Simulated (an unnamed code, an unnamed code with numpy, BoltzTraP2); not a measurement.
# Carriers in BP, part 2 of 2

Aim: where do the bands of BP have their extrema, how heavy are electrons and holes, and what Seebeck coefficient follows?

unnamed code; DFT LDA, scalar-relativistic, plane waves, PAW.

So far, gap on the ground-state mesh (eV): step 2 (a first look on a coarse mesh) 1.30; step 3 (k-mesh 10×10×10, smearing width 0.02 eV) 1.19.

**6. Search between mesh points**

The input, input.yaml:

```yaml
crystal:
  lattice:
    - [0.0, 2.269, 2.269]
    - [2.269, 0.0, 2.269]
    - [2.269, 2.269, 0.0]
  atoms:
    - { symbol: B, position: [0.0, 0.0, 0.0] }
    - { symbol: P, position: [0.75, 0.75, 0.75] }
kpoints:
  mp_grid: { grid: [10, 10, 10] }
hamiltonian:
  xc: lda
scf:
  occupations: { method: gaussian, width: 0.01 }
  n_extra_bands: 8
output:
  eigenvalues: true
  eigenstates:
    kpoints:
      - [0.0, 0.41294182, 0.41294182]
      - [0.0, 0.418955885, 0.418955885]
      - [0.006014065, 0.41294182, 0.418955885]
      - [0.006014065, 0.418955885, 0.41294182]
      - [0.004252586, 0.417194406, 0.421446993]
      - [-0.004252586, 0.417194406, 0.41294182]
      - [0.004252586, 0.421446993, 0.417194406]
      - [-0.004252586, 0.41294182, 0.417194406]
      - [0.008505173, 0.417194406, 0.417194406]
      - [0.0, 0.408689234, 0.417194406]
      - [0.0, 0.406927755, 0.406927755]
      - [-0.006014065, 0.41294182, 0.406927755]
      - [-0.006014065, 0.406927755, 0.41294182]
      - [-0.004252586, 0.408689234, 0.404436647]
      - [0.004252586, 0.408689234, 0.41294182]
      - [-0.004252586, 0.404436647, 0.408689234]
      - [0.004252586, 0.41294182, 0.408689234]
      - [-0.008505173, 0.408689234, 0.408689234]
      - [0.0, 0.417194406, 0.408689234]
checkpoint:
  read: start.run
  write: ck
  compress: false
  write_wavefunctions: false
  write_every: 100000
```

Run with:

```console
dft run input.yaml --threads 2 --pin off --max-ram 5120MiB --backend cpu --events-out ev --progress --plain --runs-dir out
```

Numbers of over 12 decimals in the logs are rounded to 6 here.

Output:

```text
[...]
Crystal: 2 atoms, lattice volume = 23.363 Å³
Basis set: ecut = 420 eV, 459 PW (Γ)
Bands: 12, of which v1, the nominal top of the filled ones, is band 4 counted from 1 (3 counted from 0)
Symmetry: 24 space group operations
[...]
k-points: 47 of 1000 (time reversal used)
[...]
Fermi energy:    9.649030 eV
[...]
--- Band table (eV; the first three rows and the last of 47) ---
  k-point 0: bands = [-6.3400, 9.0554, 9.0554, 9.0554, 12.4317, 12.4317, 12.4317, 16.4057, ... 4 higher]
  k-point 1: bands = [-6.1602, 7.7645, 8.7624, 8.7624, 12.8361, 12.8361, 12.8540, 16.9163, ... 4 higher]
  k-point 2: bands = [-5.6275, 5.4335, 8.2064, 8.2064, 13.0503, 13.5479, 13.5479, 18.0341, ... 4 higher]
  k-point 46: bands = [-1.2641, 1.0461, 3.5165, 3.6783, 13.5905, 14.3669, 17.2449, 17.6257, ... 4 higher]
[key lines of the parts left out:]
SCF converged after 3 iterations
Free energy (F): -876.625534 eV
```

It took 1.2 s on 2 threads of Arm Neoverse V1, shared host; peak memory 0.26 GiB; 2.3 s of CPU time.

**7. Effective masses**

Central differences along 13 directions give the curvature at each extremum. Two step lengths are used, which the caption names.

input.yaml, the sections that differ from step 6:

```yaml
output:
  eigenvalues: true
  eigenstates:
    kpoints:
      - [0.0, 0.41258618, 0.41258618]
      - [0.0, 0.415475161, 0.415475161]
      - [0.002888981, 0.41258618, 0.415475161]
      - [0.002888981, 0.415475161, 0.41258618]
      - [0.002042818, 0.414628998, 0.416671815]
      - [-0.002042818, 0.414628998, 0.41258618]
      - [0.002042818, 0.416671815, 0.414628998]
      - [-0.002042818, 0.41258618, 0.414628998]
      [... 98 more points cut here ...]
# crystal, kpoints, hamiltonian, scf, checkpoint: as in step 6
```

Output:

```text
[...]
Crystal: 2 atoms, lattice volume = 23.363 Å³
Basis set: ecut = 420 eV, 459 PW (Γ)
Bands: 12, of which v1, the nominal top of the filled ones, is band 4 counted from 1 (3 counted from 0)
Symmetry: 24 space group operations
[...]
k-points: 47 of 1000 (time reversal used)
[...]
SCF iter   3: F=-876.625534 eV  HF=-876.625534 eV  |F-HF|=4.66e-12  |Δ(HF+E_count)|=  2.61e-12  Δρ=4.90e-7  dr2=2.58e-11  ethr=1.84e-12  ⟨swp⟩=1.0  Hψ=1465  notcnv=0
SCF 1 converged in 3 iterations: F = -876.625534 eV  dr2 = 2.58e-11
[...]
SCF converged after 3 iterations
Free energy (F): -876.625534 eV
[...]
Internal energy: -876.625534 eV  (E = F + TS)
E sigma→0 (E₀):  -876.625534 eV
Fermi energy:    9.649030 eV
[...]
--- Band table (eV; the first three rows and the last of 47) ---
  k-point 0: bands = [-6.3400, 9.0554, 9.0554, 9.0554, 12.4317, 12.4317, 12.4317, 16.4057, ... 4 higher]
  k-point 1: bands = [-6.1602, 7.7645, 8.7624, 8.7624, 12.8361, 12.8361, 12.8540, 16.9163, ... 4 higher]
  k-point 2: bands = [-5.6275, 5.4335, 8.2064, 8.2064, 13.0503, 13.5479, 13.5479, 18.0341, ... 4 higher]
  k-point 46: bands = [-1.2641, 1.0461, 3.5165, 3.6783, 13.5905, 14.3669, 17.2449, 17.6257, ... 4 higher]
```

It took 2.1 s on 2 threads; peak memory 0.26 GiB.

Numbers from this step:

* gap: 1.183 eV
* least direct gap at the extrema: 3.376 eV

Principal masses from central differences at 0.008 and 0.03 1/Å; none where several bands meet, where no mass tensor could be fitted or where the gap at the point is too small for a parabola. Band extrema:

```tsv
band	point	k1	k2	k3	valleys in the zone	degeneracy	E - E_VBM (eV)	direct gap there (eV)	m1 (m_e)	m2 (m_e)	m3 (m_e)	DOS mass of one valley (m_e)	conductivity mass (m_e)	non-parabolicity (1/eV)
conduction	Γ-X 0.83	0	0.4126	0.4126	6	1	1.183	5.115	0.225	0.225	1.23	0.396	0.309	-
valence	Γ	0	0	0	1	3	0	3.376	-	-	-	-	-	-
```

Cartesian directions of the cell. Directional masses, by row:

```tsv
band	point	branch from the edge	offset from the edge (eV)	m along 100 (m_e)	m along 010 (m_e)	m along 001 (m_e)	m along 110 (m_e)	m along 101 (m_e)	m along 011 (m_e)	m along 111 (m_e)
conduction	Γ-X 0.83	1	0	1.23	0.225	0.225	0.38	0.38	0.225	0.309
valence	Γ	1	0	0.346	0.346	0.346	2.53	2.53	2.53	0.641
valence	Γ	2	0	0.256	0.256	0.256	0.256	0.256	0.256	0.641
valence	Γ	3	0	0.256	0.256	0.256	0.156	0.156	0.156	0.132
```

The band alignment (eV, zero at the valence-band maximum):

```tsv
	energy (eV)
conduction Γ-X 0.83	1.18
valence Γ	0.00
valence Γ	0.00
valence Γ	0.00
```

The refined gap is 1.183 eV, 4 meV under the value on the ground-state mesh, which misses an extremum. The valence top is threefold here, which spin–orbit coupling would split.

**8. Boltzmann transport at constant relaxation time**

The bands are interpolated by star functions and summed on a fine mesh. With rigid bands and one relaxation time τ, the Seebeck coefficient is free of τ and the conductivities scale with it.

This step: DFT LDA, scalar-relativistic, plane waves, PAW (unnamed code with numpy post-processing).

This step gave:

| Quantity | Value |
| --- | --- |
| hole density-of-states mass at 300 K | 1.05 m_e, all valleys |
| electron density-of-states mass at 300 K | 1.31 m_e, all valleys; rough where light |
| gap used | 1.183 eV |

Rigid bands, constant relaxation time; rows that the mesh does not resolve are left out; x, y and z agree. Transport, by row, the first 40 of 48 rows:

```tsv
T (K)	doping (cm^-3, + holes)	mu - E_VBM (eV)	S x (uV/K)	sigma/tau x (1/(Ω m s))	kappa_e/tau x (W/(m K s))	S² sigma/tau x (W/(m K² s))	R_H, B along z (cm³/C)	Lorenz number (1e-8 V²/K²)	conductivity mass (m_e)	minority/majority carriers	mean S with tau ~ 1/DOS (uV/K)
300	-1.00e21	1.426	-42.2	6.77e19	4.83e14	1.21e11	-0.00438	2.38	0.416	2.90e-26	-22.8
300	-3.00e20	1.295	-87.2	2.33e19	1.50e14	1.77e11	-0.0171	2.15	0.363	1.60e-23	-54.6
300	-1.00e20	1.23	-152.6	8.23e18	4.92e13	1.92e11	-0.0529	1.99	0.343	5.80e-22	-109.2
300	-3.00e19	1.184	-242.9	2.53e18	1.44e13	1.49e11	-0.178	1.89	0.334	1.10e-20	-192.1
300	-1.00e19	1.151	-333.1	8.49e17	4.74e12	9.42e10	-0.534	1.86	0.332	1.20e-19	-279.3
300	-3.00e18	1.119	-435.2	2.55e17	1.42e12	4.84e10	-1.78	1.85	0.331	1.40e-18	-380.2
300	-1.00e18	1.09	-529.4	8.52e16	4.72e11	2.39e10	-5.35	1.85	0.331	1.30e-17	-474
300	-1.00e17	1.03	-727.6	8.52e15	4.72e10	4.51e9	-53.5	1.84	0.331	1.30e-15	-672.1
300	1.00e17	0.1446	728	8.29e15	4.86e10	4.40e9	59.2	1.95	0.34	1.30e-15	638.2
300	1.00e18	0.0848	530	8.30e16	4.85e11	2.33e10	5.91	1.95	0.34	1.30e-17	440.5
300	3.00e18	0.0559	436.1	2.49e17	1.45e12	4.74e10	1.97	1.94	0.34	1.40e-18	347.5
300	1.00e19	0.0229	335.1	8.30e17	4.79e12	9.32e10	0.586	1.92	0.339	1.20e-19	249.6
300	3.00e19	-0.0101	246.8	2.48e18	1.40e13	1.51e11	0.193	1.88	0.34	1.10e-20	172.2
300	1.00e20	-0.0551	155.9	8.14e18	4.54e13	1.98e11	0.0555	1.86	0.346	5.90e-22	115.3
300	3.00e20	-0.1211	81.2	2.34e19	1.46e14	1.54e11	0.0169	2.09	0.362	1.50e-23	62.5
300	1.00e21	-0.2736	37.3	6.99e19	4.97e14	9.71e10	0.00453	2.37	0.403	1.30e-26	19.4
600	-1.00e21	1.416	-84.8	6.70e19	9.14e14	4.82e11	-0.00422	2.27	0.42	1.20e-13	-50.1
600	-3.00e20	1.274	-152.2	2.21e19	2.66e14	5.13e11	-0.0163	2	0.382	6.30e-12	-107.7
600	-1.00e20	1.19	-233.7	7.68e18	8.70e13	4.20e11	-0.0507	1.89	0.367	9.50e-11	-183.1
600	-3.00e19	1.118	-332.2	2.34e18	2.58e13	2.58e11	-0.171	1.84	0.361	1.30e-9	-278.8
600	-1.00e19	1.059	-425.3	7.84e17	8.58e12	1.42e11	-0.515	1.82	0.359	1.20e-8	-370.9
600	-3.00e18	0.9953	-528.5	2.36e17	2.57e12	6.58e10	-1.72	1.82	0.359	1.40e-7	-473.8
600	-1.00e18	0.9382	-623	7.86e16	8.57e11	3.05e10	-5.15	1.82	0.359	1.20e-6	-568.2
600	-1.00e17	0.819	-821	7.86e15	8.91e10	5.30e9	-51.5	1.89	0.358	1.20e-4	-766.1
600	1.00e17	0.3542	815.7	7.88e15	8.37e10	5.25e9	53.5	1.77	0.357	1.20e-4	759.2
600	1.00e18	0.235	617.6	7.88e16	8.03e11	3.01e10	5.35	1.7	0.358	1.20e-6	561.3
600	3.00e18	0.1779	523.1	2.36e17	2.41e12	6.47e10	1.78	1.7	0.358	1.40e-7	467.1
600	1.00e19	0.1146	419.8	7.87e17	8.04e12	1.39e11	0.533	1.7	0.358	1.20e-8	365.1
600	3.00e19	0.0547	326.3	2.35e18	2.42e13	2.51e11	0.177	1.71	0.359	1.30e-9	275
600	1.00e20	-0.0181	226.3	7.76e18	8.21e13	3.97e11	0.0518	1.76	0.363	9.30e-11	184
600	3.00e20	-0.1047	141.5	2.26e19	2.60e14	4.51e11	0.0164	1.92	0.375	5.80e-12	108.6
600	1.00e21	-0.2656	72.3	6.90e19	9.23e14	3.61e11	0.00462	2.23	0.408	7.80e-14	44.1
900	-1.00e21	1.399	-122.9	6.63e19	1.32e15	1.00e12	-0.00406	2.2	0.425	2.70e-9	-78.6
900	-3.00e20	1.238	-201.5	2.12e19	3.84e14	8.62e11	-0.0154	2.01	0.398	7.20e-8	-150.2
900	-1.00e20	1.132	-287.8	7.27e18	1.26e14	6.02e11	-0.0478	1.93	0.388	8.50e-7	-233.3
900	-3.00e19	1.031	-388.5	2.20e18	3.77e13	3.32e11	-0.161	1.9	0.384	1.00e-5	-332.5
900	-1.00e19	0.9436	-482.1	7.37e17	1.27e13	1.71e11	-0.485	1.92	0.383	9.70e-5	-425.6
900	-3.00e18	0.8495	-583.6	2.22e17	4.43e12	7.55e10	-1.61	2.22	0.382	0.0011	-526.9
900	-1.00e18	0.7648	-662.4	7.52e16	3.26e12	3.30e10	-4.67	4.81	0.378	0.0096	-604.2
900	-1.00e17	0.6223	-351.1	1.65e16	9.35e12	2.03e9	-9.23	63.1	-	0.38	-271.6
```

Mean of the diagonal. The Seebeck coefficient by p-type doping:

```tsv
p-type doping (cm^-3)	300 K (μV/K)	600 K (μV/K)	900 K (μV/K)
1.0e17	728	816	351
1.0e18	530	618	650
3.0e18	436	523	570
1.0e19	335	420	468
3.0e19	247	326	375
1.0e20	156	226	273
3.0e20	81.2	142	185
1.0e21	37.3	72.3	104
```

The density of states has structure finer than the step of the table below, so its rows give means over 0.2 eV, whole bins alone (the curve runs from -1.5 to 2.68 eV). Peaks (eV: height): -1.48: 0.571, 2.34: 0.54, 2.38: 0.539, 2.50: 0.576, 2.64: 0.608.

Table of density of states by energy, zero at the valence-band maximum; means over each step:

energy (eV), density of states (states/eV/cell) and a bar:
```
     -1.4      0.499 ##############################
     -1.2      0.409 ########################
     -1.0      0.335 ####################
     -0.8      0.276 ################
     -0.6      0.218 #############
     -0.4      0.169 ##########
     -0.2      0.107 ######
      0.0      0.025 #
      0.2      0.000 
      0.4      0.000 
      0.6      0.000 
      0.8      0.000 
      1.0      0.000 
      1.2      0.034 ##
      1.4      0.143 ########
      1.6      0.230 ##############
      1.8      0.313 ###################
      2.0      0.379 ######################
      2.2      0.437 ##########################
      2.4      0.506 ##############################
```

The hot, lightly doped rows show conduction by both carriers. Its onset is set by the gap, which a semilocal level does not get right.

Settings: bands on 24×24×24 points, 2526 star functions (5 a point), sums on 120×120×120; no shift of the gap.

The thermal density-of-states mass of electrons, 1.3 mₑ, agrees with 1.3 mₑ from the curvature and the valley count.

**9. The same bands in BoltzTraP2**

A public code on the same bands checks the own sums.

This step: DFT LDA, scalar-relativistic, plane waves, PAW; rigid bands, constant relaxation time (BoltzTraP2 26.3.1).

Run with:

```console
btp2 -vv -n 2 interpolate -m 5 -e -0.1 -E 0.1 boltztrap.boltztrap
btp2 -vv -n 2 integrate interpolation.bt2 250:800:250
```

Output:

```text
[... loader messages cut ...]
INFO    │ successfully loaded a VASP calculation
INFO    │ Fermi energy: 0.354534
INFO    │ Number of independent second-order linear response tensors: 1
INFO    │ Nvalence (before BANDANA) = 8.0
INFO    │ BANDANA output
INFO    │ 1 0.00169619 0.332780 True
INFO    │ 2 0.099217 0.332780 True
INFO    │ 3 0.131055 0.332780 True
INFO    │ 4 0.376289 0.525047 True
INFO    │ 5 0.389674 0.630443 True
INFO    │ Nvalence (after BANDANA chops off low and high lying bands) = 6.0
INFO    │ there are 413 irreducible k points in the input
INFO    │ 2065 irreducible k points have been requested
INFO    │ 48 unique rotations
INFO    │ 99120 total k points in the sphere
INFO    │ 2389 irreducible k points have been generated
INFO    │ the interpolation took 1.8 s
INFO    │ about to save the results to <dir>
INFO    │ saving the results took 0.145 s
INFO    │ successfully loaded a BT2 calculation
INFO    │ Fermi energy: 0.354534
INFO    │ sucessfully loaded interpolation.bt2
INFO    │ rebuilding the bands took 0.975 s
INFO    │ computing the DOS took 0.656 s
INFO    │ smoothing the DOS took 0.000929 s
INFO    │ Temperatures: [250. 500. 750.]
INFO    │ Fermi level from DFT: 0.354534
INFO    │ Refined Fermi level: 0.354653
INFO    │ Intrinsic chemical potential for each T: [0.35465303 0.35465303 0.35465303]
INFO    │ Chemical potentials: [0.02382106 0.0242168  0.02461253 ... 0.60990017 0.6102959  0.61069164]
INFO    │ computing the FD moments took 0.766 s
INFO    │ trace output file: interpolation.trace
INFO    │ conductivity/seebeck output file: interpolation.condtens
INFO    │ Hall coefficient output file: interpolation.halltens
INFO    │ JSON output file: interpolation.btj
```

The job ended after 8.8 s (2 threads; peak memory 0.62 GiB).

Resolved: 1.6 or more steps of the interpolation mesh to the thermal or Fermi wavevector, and some 400 points in the thermal shell; interpolated between the rows of .condtens and .halltens to the stated doping; x, y and z agree. Transport, by row:

```tsv
T (K)	doping (cm^-3, + holes)	mu - E_VBM (eV)	S x (uV/K)	sigma/tau x (1/(Ω m s))	kappa_e/tau x (W/(m K s))	R_H xyz, B along z (cm³/C)	resolved by the mesh
250	-1.00e21	1.427	-32.1	6.62e19	4.18e14	-0.00455	no
250	-3.00e20	1.298	-78	2.36e19	1.28e14	-0.0171	no
250	-1.00e20	1.234	-134.4	8.20e18	4.26e13	-0.0538	no
250	-3.00e19	1.192	-217.1	2.50e18	1.27e13	-0.182	no
250	-1.00e19	1.163	-304	8.47e17	4.17e12	-0.544	no
250	-1.00e18	1.111	-499.2	8.54e16	4.10e11	-5.44	no
250	1.00e18	0.0634	501.2	8.23e16	4.34e11	5.82	no
250	1.00e19	0.0109	308	8.27e17	4.32e12	0.583	no
250	3.00e19	-0.0183	223.8	2.47e18	1.26e13	0.194	no
250	1.00e20	-0.0596	140.2	8.17e18	3.84e13	0.0571	no
250	3.00e20	-0.1232	71	2.31e19	1.28e14	0.0163	no
250	1.00e21	-0.2746	29.2	7.24e19	4.10e14	0.0038	no
500	-1.00e21	1.421	-70.6	6.70e19	7.78e14	-0.0043	no
500	-3.00e20	1.283	-133	2.26e19	2.27e14	-0.0166	no
500	-1.00e20	1.206	-211.4	7.82e18	7.45e13	-0.0518	yes
500	-3.00e19	1.143	-307.8	2.38e18	2.22e13	-0.175	yes
500	-1.00e19	1.092	-400.1	7.98e17	7.40e12	-0.527	yes
500	-1.00e18	0.9914	-597.4	8.00e16	7.37e11	-5.27	yes
500	1.00e18	0.182	595.7	7.97e16	6.93e11	5.47	yes
500	1.00e19	0.0813	398.2	7.96e17	6.94e12	0.545	yes
500	3.00e19	0.0305	305.4	2.38e18	2.09e13	0.181	yes
500	1.00e20	-0.033	207	7.85e18	7.04e13	0.0529	yes
500	3.00e20	-0.1125	124.6	2.28e19	2.25e14	0.0165	no
500	1.00e21	-0.2691	60.2	7.01e19	7.89e14	0.00453	no
750	-1.00e21	1.409	-104.6	6.66e19	1.12e15	-0.00414	yes
750	-3.00e20	1.258	-178.3	2.16e19	3.24e14	-0.0159	no
750	-1.00e20	1.163	-262.8	7.44e18	1.06e14	-0.0494	yes
750	-3.00e19	1.077	-362.6	2.26e18	3.17e13	-0.167	yes
750	-1.00e19	1.003	-456	7.56e17	1.05e13	-0.502	yes
750	-1.00e18	0.8531	-653.3	7.57e16	1.10e12	-5.03	yes
750	1.00e18	0.318	644.3	7.68e16	1.04e12	5.18	yes
750	1.00e19	0.1679	446.8	7.67e17	9.87e12	0.517	yes
750	3.00e19	0.0941	353	2.30e18	2.97e13	0.172	yes
750	1.00e20	0.0066	252.2	7.58e18	1.01e14	0.0507	yes
750	3.00e20	-0.0917	165.4	2.22e19	3.14e14	0.0162	no
750	1.00e21	-0.2597	88.4	6.89e19	1.11e15	0.00464	yes
```

**10. Summary of results**

```json
{
 "gap": "1.183 eV, indirect",
 "valence-band maximum": "Γ",
 "conduction-band minimum": "Γ–X at 0.83",
 "electron masses (mₑ)": "0.225, 0.225, 1.23",
 "electron valleys": "6",
 "hole masses along [100], from the top branch down (mₑ)": "0.346, 0.256, 0.256",
 "hole masses along [111], from the top branch down (mₑ)": "0.641, 0.641, 0.132",
 "Seebeck coefficient at 300 K, n-type 1e19 cm⁻³ (x, y, z)": "-333, -333, -333 µV/K",
 "Seebeck coefficient at 300 K, p-type 1e19 cm⁻³ (x, y, z)": "335, 335, 335 µV/K"
}
```

BP has an indirect gap of 1.18 eV at this level, from Γ to Γ–X at 0.83, with conductivity masses of 0.31 mₑ (from the curvature) for electrons and 0.34 mₑ (thermal average) for holes. The conduction valley is strongly anisotropic: its heaviest mass is 5.5 times its lightest. The valence top is 3-fold degenerate, so holes have several branches whose masses depend on direction. At 1e20 cm⁻³ and 300 K the power factor over τ is about equal for electrons and holes. At low doping and high temperature, carriers excited across this gap cut the Seebeck coefficient and raise the Lorenz number. Between 1e17 and 1e18 cm⁻³ the Seebeck coefficient of holes falls by 198 µV/K, the (k/e) ln 10 = 198 µV/K a decade of a non-degenerate gas. The Lorenz number goes from 1.95 there (1.86 for one parabolic band at constant τ) to 2.37 at 1e21 cm⁻³, near the degenerate limit of 2.44, in 1e-8 V²/K². Semilocal functionals usually give gaps that are too small, and light masses that are too light along with them. The cell is held at the given size, where this functional leaves a pressure of -5.2 GPa; gaps, masses and elastic constants belong to that cell. Without spin–orbit coupling the valence top is threefold; the coupling would split off one band and change the heavy-hole masses.

[Launcher and loader lines and one remark on files are left out of these logs.]

[Logs are printed without paths, hosts, clocks, repeated set-up lines and the standing remarks that a program may print on its own settings, such as how far it seeks lower states.]

[Hosts, paths, dates, database ids (printed as entryN), source tags and the programs' standing remarks are cut or masked in the printed files.]
